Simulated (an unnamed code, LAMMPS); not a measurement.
## Neighbourhoods of single atoms in amorphous Ge (75 atoms)

Density of this cell: 5.08 g/cm³. The cell holds 75 atoms: 75 Ge. Cell: a = 12.122 Å, b = 12.122 Å, c = 12.122 Å, α = 90.0°, β = 90.0°, γ = 90.0°. 75 atoms (75 Ge) placed at random at 5.08 g/cm³, melted at 3500 K for 10 ps at fixed volume with the Tersoff potential (Tersoff, Phys. Rev. B 39, 5566 (1989)). Quenched from 3500 K to 700 K at 20 K/ps and fixed volume, held 5 ps.

Method: Kohn-Sham DFT, PBE, PAW (set soft_2), plane waves (unnamed code; cutoff 420 eV, Γ point, fermi-dirac smearing of 0.05 eV), at the geometry as built.

The whole cell was solved; only parts of it are printed.

A closer look about Ge7, which has 5 bonded neighbours where the commonest count for Ge is 4: 23 atoms, nearest first, numbered in the order of the input, with positions taken from that point.

```
atom      x      y      z  distance (Å)  bonds  Löwdin charge (e)     Fx     Fy  Fz (eV/Å)
 Ge7   0.00   0.00   0.00          0.00      5               0.02  -0.51   0.82       0.66
Ge70   0.56  -2.07  -0.98          2.36      4               0.02  -0.06  -0.98      -1.45
Ge74  -0.57   1.29  -2.04          2.48      4               0.02   0.13   0.09      -0.89
Ge61   2.22   1.38   0.21          2.63      4               0.03   0.45  -1.29      -0.47
Ge11  -0.36  -1.23   2.49          2.80      4               0.03  -0.10   0.10       0.45
Ge60  -2.64   0.28   0.95          2.82      4               0.01   0.74   0.67      -0.18
 Ge2   2.53  -2.54   0.41          3.61      4               0.01   1.67   0.39      -0.85
Ge45  -2.62   2.48  -1.59          3.95      4               0.04  -0.68  -1.06      -0.32
Ge56   1.04  -3.23   2.03          3.95      4               0.04  -0.85  -1.08       1.51
Ge52  -2.23   2.39   2.24          3.96      4               0.01   0.02  -0.60      -0.11
Ge72   1.63   3.30   1.49          3.97      4               0.04  -0.66   0.65       1.52
Ge59   3.91  -0.40   0.98          4.05      4               0.02   0.12   0.14      -0.27
Ge23   1.13   3.07  -2.55          4.15      4               0.05  -0.11  -1.45       0.54
Ge20   1.24  -1.80  -3.56          4.18      4               0.03  -0.85   0.62       0.84
Ge73   0.42   0.53   4.15          4.21      4               0.04   0.49  -0.77      -0.67
Ge43  -1.31  -3.99  -0.66          4.25      4               0.04   0.24   1.40      -1.14
Ge21  -0.11   2.73   3.35          4.32      4               0.01   0.70   0.68       0.12
Ge24  -2.06   3.82   0.32          4.36      4               0.03  -0.52   1.05      -0.28
Ge18   0.44   0.57  -4.36          4.41      4               0.01  -0.27  -0.68       1.11
Ge34   3.36   2.03  -2.05          4.43      4               0.03  -1.14  -1.14       0.30
 Ge9  -3.83  -1.19   2.44          4.69      4               0.05   0.19  -1.07      -0.07
Ge33  -4.61   1.16  -0.43          4.77      4              -0.02   1.04   0.69      -0.23
Ge35   0.18   4.85   0.29          4.86      4               0.07  -0.39   0.49      -0.08
```

The column of bonds counts only the pairs Ge-Ge within 2.98 Å; other neighbours, such as metal atoms beside each other in a compound, aren't counted, and periodic images can show an atom twice.

A closer look about Ge56, which bears the longest force: 22 atoms, nearest first, numbered in the order of the input, with positions taken from that point.

```
atom      x      y      z  distance (Å)  bonds  Löwdin charge (e)     Fx     Fy  Fz (eV/Å)
Ge56   0.00   0.00   0.00          0.00      4               0.04  -0.85  -1.08       1.51
 Ge2   1.49   0.69  -1.62          2.31      4               0.01   1.67   0.39      -0.85
Ge11  -1.40   2.00   0.45          2.48      4               0.03  -0.10   0.10       0.45
Ge75   0.97  -0.70   2.27          2.56      4               0.01   0.65   0.00      -0.65
Ge16  -1.65  -1.85  -0.73          2.59      4               0.04   1.38  -0.31       0.39
Ge70  -0.48   1.16  -3.01          3.26      4               0.02  -0.06  -0.98      -1.45
Ge43  -2.35  -0.77  -2.69          3.65      4               0.04   0.24   1.40      -1.14
Ge28  -3.25   0.69   1.71          3.74      4               0.02   0.31   0.40       0.34
Ge63  -3.18  -1.72   1.06          3.77      4               0.03  -0.61   0.34      -0.37
Ge46   3.21  -1.10  -1.88          3.88      4               0.00   0.33  -0.21       0.28
 Ge7  -1.04   3.23  -2.03          3.95      5               0.02  -0.51   0.82       0.66
Ge65   2.90  -2.32   1.64          4.06      4               0.04  -0.25   0.46       0.05
 Ge6   2.52   1.05   3.11          4.14      4               0.03  -0.85   0.25       0.98
Ge59   2.87   2.82  -1.05          4.16      4               0.02   0.12   0.14      -0.27
Ge73  -0.62   3.76   2.12          4.36      4               0.04   0.49  -0.77      -0.67
Ge48  -0.35  -1.65   4.04          4.38      4               0.03  -0.39  -0.22       0.26
Ge35  -0.86  -4.05  -1.74          4.49      4               0.07  -0.39   0.49      -0.08
Ge42   1.86   3.38   2.58          4.64      4               0.03   0.16   0.71      -0.39
Ge44   2.41  -4.06  -0.01          4.72      4               0.02   0.27  -0.40      -0.47
Ge17  -2.43  -2.70   3.05          4.74      4               0.03   0.09   0.24       0.94
Ge62   4.71  -0.86   0.33          4.80      5               0.01  -0.38  -0.87       0.30
Ge53   2.41  -3.51  -2.64          5.01      5               0.05  -0.02   0.15      -0.01
```

The column of bonds counts only the pairs Ge-Ge within 2.98 Å; other neighbours, such as metal atoms beside each other in a compound, aren't counted, and periodic images can show an atom twice.

The surroundings of Ge47, whose charge lies farthest from its element's mean, nearest first, numbered as they follow in the input and with coordinates relative to it.

```
atom      x      y      z  distance (Å)  bonds  Löwdin charge (e)     Fx     Fy  Fz (eV/Å)
Ge47   0.00   0.00   0.00          0.00      4               0.09   0.07   0.17      -0.74
Ge31   2.48  -0.02   0.29          2.50      4               0.03   0.29  -0.70       0.35
Ge36  -0.57  -0.11   2.46          2.53      5              -0.01  -0.09   1.40       0.85
Ge64  -0.49  -2.48  -0.52          2.58      5               0.03  -0.51   0.51      -1.40
Ge48  -1.10   1.79  -1.63          2.66      4               0.03  -0.39  -0.22       0.26
Ge23  -0.66  -2.38   1.87          3.10      4               0.05  -0.11  -1.45       0.54
Ge19  -2.58   1.34   1.78          3.41      4              -0.02  -0.65   0.08      -0.90
 Ge3  -2.51  -1.51  -2.13          3.62      4               0.03   0.88  -1.33      -0.26
Ge38   3.37   0.33  -1.97          3.92      5               0.02  -0.09  -0.70      -0.78
Ge40  -2.18   3.27  -0.03          3.93      4               0.04  -0.45  -0.01       0.30
Ge53   1.66  -0.07   3.82          4.16      5               0.05  -0.02   0.15      -0.01
Ge13   1.55  -3.65  -1.28          4.17      4               0.02   0.01  -0.44       0.00
Ge17  -3.18   0.74  -2.62          4.19      4               0.03   0.09   0.24       0.94
Ge39   3.35   1.35   2.20          4.23      5              -0.02   0.46  -0.13       0.90
Ge75   0.22   2.74  -3.40          4.37      4               0.01   0.65   0.00      -0.65
Ge41   3.27  -1.79   2.37          4.42      5               0.02   0.68   0.72       0.29
Ge34   1.57  -3.42   2.37          4.45      4               0.03  -1.14  -1.14       0.30
Ge51   3.58  -2.29  -1.67          4.56      4               0.05  -0.05   0.37      -0.32
Ge65   2.15   1.12  -4.03          4.70      4               0.04  -0.25   0.46       0.05
 Ge5   3.50   3.25   0.72          4.83      4               0.04   0.33   0.22       0.76
 Ge4   1.68   4.56   0.02          4.86      4               0.02  -0.47   0.35      -0.88
Ge20  -0.55   4.87   0.86          4.97      4               0.03  -0.85   0.62       0.84
Ge58  -4.93   0.44   0.79          5.01      4               0.01   0.88  -0.43       0.26
Ge35  -1.61  -0.61   4.71          5.02      4               0.07  -0.39   0.49      -0.08
Ge18  -1.35  -4.88   0.07          5.07      4               0.01  -0.27  -0.68       1.11
Ge15   4.57   2.31  -1.19          5.26      4               0.05   1.04  -0.75      -0.36
Ge74  -2.36  -4.17   2.38          5.35      4               0.02   0.13   0.09      -0.89
Ge12  -4.24  -3.01  -1.30          5.36      4               0.03   0.27  -0.88      -1.18
Ge54   4.62  -2.76   0.44          5.40      4               0.04   0.15  -0.43       0.60
Ge10  -4.97   1.88  -1.17          5.44      4               0.03  -0.11   0.24      -0.14
 Ge6   1.77   4.49  -2.56          5.46      4               0.03  -0.85   0.25       0.98
Ge21  -1.90  -2.72  -4.36          5.48      4               0.01   0.70   0.68       0.12
Ge43  -3.10   2.67   3.76          5.56      4               0.04   0.24   1.40      -1.14
Ge68  -5.23  -2.09   0.73          5.67      4               0.05   0.28   0.99      -0.03
Ge46   2.46   2.34   4.57          5.70      4               0.00   0.33  -0.21       0.28
Ge37   2.22  -5.22   0.61          5.71      4               0.02  -0.19   0.42       0.08
Ge70  -1.23   4.60   3.44          5.87      4               0.02  -0.06  -0.98      -1.45
Ge44   1.66  -0.62  -5.68          5.95      4               0.02   0.27  -0.40      -0.47
Ge45  -4.42  -2.98   2.83          6.03      4               0.04  -0.68  -1.06      -0.32
Ge61   0.43  -4.07   4.63          6.18      4               0.03   0.45  -1.29      -0.47
Ge29  -2.93  -5.20  -1.71          6.21      4               0.00  -1.18  -0.54       0.63
Ge69   3.98   3.69  -3.01          6.21      4              -0.01   0.71   0.70      -0.75
Ge73  -1.37  -4.93  -3.55          6.22      4               0.04   0.49  -0.77      -0.67
Ge42   1.11  -5.31  -3.09          6.24      4               0.03   0.16   0.71      -0.39
 Ge8   4.92  -1.07  -3.75          6.28      5               0.00   0.91   0.26       0.18
Ge67  -4.22   4.44  -1.41          6.28      5              -0.03  -0.04   0.45      -0.37
```

The column of bonds counts only the pairs Ge-Ge within 2.98 Å; other neighbours, such as metal atoms beside each other in a compound, aren't counted, and periodic images can show an atom twice.

A closer look about Ge15, picked at random: 34 atoms, nearest first, numbered in the order of the input, with positions taken from that point.

```
atom      x      y      z  distance (Å)  bonds  Löwdin charge (e)     Fx     Fy  Fz (eV/Å)
Ge15   0.00   0.00   0.00          0.00      4               0.05   1.04  -0.75      -0.36
Ge69  -0.59   1.38  -1.82          2.36      4              -0.01   0.71   0.70      -0.75
 Ge5  -1.07   0.94   1.91          2.38      4               0.04   0.33   0.22       0.76
Ge38  -1.20  -1.98  -0.79          2.45      5               0.02  -0.09  -0.70      -0.78
Ge10   2.57  -0.43   0.02          2.61      4               0.03  -0.11   0.24      -0.14
Ge66   0.78   3.22  -0.71          3.39      4               0.05   0.37   0.56       0.31
Ge31  -2.09  -2.33   1.48          3.46      4               0.03   0.29  -0.70       0.35
Ge39  -1.22  -0.96   3.39          3.73      5              -0.02   0.46  -0.13       0.90
Ge58   2.62  -1.87   1.98          3.78      4               0.01   0.88  -0.43       0.26
 Ge6  -2.80   2.18  -1.37          3.80      4               0.03  -0.85   0.25       0.98
 Ge4  -2.90   2.25   1.21          3.86      4               0.02  -0.47   0.35      -0.88
Ge65  -2.42  -1.19  -2.84          3.92      4               0.04  -0.25   0.46       0.05
Ge67   3.33   2.12  -0.22          3.95      5              -0.03  -0.04   0.45      -0.37
Ge26   0.41   2.54   3.09          4.02      4               0.05   0.40  -0.01       0.16
Ge62  -0.61   0.27  -4.15          4.21      5               0.01  -0.38  -0.87       0.30
 Ge8   0.35  -3.38  -2.56          4.25      5               0.00   0.91   0.26       0.18
Ge30   1.33  -1.16   3.88          4.26      4               0.02  -0.89   0.47      -0.26
Ge25   1.38  -1.41  -3.99          4.45      4               0.02  -0.89  -0.32      -0.07
Ge57   0.10   4.44   1.56          4.71      4              -0.01   0.74   0.33      -0.72
Ge51  -1.00  -4.60  -0.49          4.73      4               0.05  -0.05   0.37      -0.32
Ge28   3.55   1.82  -2.77          4.85      4               0.02   0.31   0.40       0.34
Ge17   4.37  -1.57  -1.43          4.86      4               0.03   0.09   0.24       0.94
Ge75  -4.36   0.43  -2.21          4.91      4               0.01   0.65   0.00      -0.65
Ge63   3.62  -0.59  -3.42          5.01      4               0.03  -0.61   0.34      -0.37
Ge50   2.12   1.09   4.50          5.10      4               0.02  -0.15   0.11      -0.35
Ge47  -4.57  -2.31   1.19          5.26      4               0.09   0.07   0.17      -0.74
Ge54   0.05  -5.07   1.63          5.33      4               0.04   0.15  -0.43       0.60
Ge68   2.32  -4.40   1.92          5.33      4               0.05   0.28   0.99      -0.03
Ge37  -2.35   4.59   1.80          5.46      4               0.02  -0.19   0.42       0.08
Ge27   0.66   4.69  -2.78          5.49      4               0.00   0.06   0.16       1.23
 Ge9   1.93   3.17  -4.07          5.51      4               0.05   0.19  -1.07      -0.07
Ge40   5.37   0.96   1.16          5.57      4               0.04  -0.45  -0.01       0.30
Ge41  -1.30  -4.10   3.56          5.58      5               0.02   0.68   0.72       0.29
Ge48  -5.67  -0.52  -0.44          5.71      4               0.03  -0.39  -0.22       0.26
```

The column of bonds counts only the pairs Ge-Ge within 2.98 Å; other neighbours, such as metal atoms beside each other in a compound, aren't counted, and periodic images can show an atom twice.

Neighbours are counted within 2.98 Å (Ge-Ge).

Length of the force by element and coordination:

```
element  coordination  atoms  mean length of the force (eV/Å)  spread  least  most
     Ge           all     75                             1.01   0.423  0.153  2.04
     Ge             4     65                             1.01   0.425  0.298  2.04
     Ge             5     10                             1.02   0.407  0.153  1.64
```

The mean of these charges, 0.024 e, is only the charge that the projection spills.

Löwdin charges by element and coordination (they lack the spilled electrons, 0.024 e an atom on average):

| element | coordination | atoms | mean charge (e) | spread | least | most |
| --- | --- | --- | --- | --- | --- | --- |
| Ge | all | 75 | 0.0243 | 0.0202 | -0.0256 | 0.0872 |
| Ge | 4 | 65 | 0.0267 | 0.019 | -0.0212 | 0.0872 |
| Ge | 5 | 10 | 0.009 | 0.021 | -0.0256 | 0.0498 |

The quench rate of 20 K/ps is many orders above laboratory rates, so the cell is likely richer in defects and strain than a real sample. The force components of 0.63 eV/Å r.m.s. hold both thermal displacement and the mismatch between the potential that made the cell and DFT. The network of bonds at the start is that of the classical potential that made the cell, and needn't be the one that DFT or experiment would give. Only the Γ point is sampled, in a cell whose shortest periodic width is 12 Å, which is coarse for a cell with partly filled levels. The Löwdin charges lack the electrons that the projection spills, 0.024 e an atom on average.

The run (unnamed code, SCF and DOS, PBE, Ge, 75 atoms, k-mesh 1×1×1, cutoff 420 eV) took 29 s on 4 threads of Intel Xeon Platinum 8488C (Sapphire Rapids), shared host.

[Logs are printed without paths, hosts, clocks, repeated set-up lines and the standing remarks that a program may print on its own settings, such as how far it seeks lower states.]

[Hosts, paths, dates, database ids (printed as entryN), source tags and the programs' standing remarks are cut or masked in the printed files.]
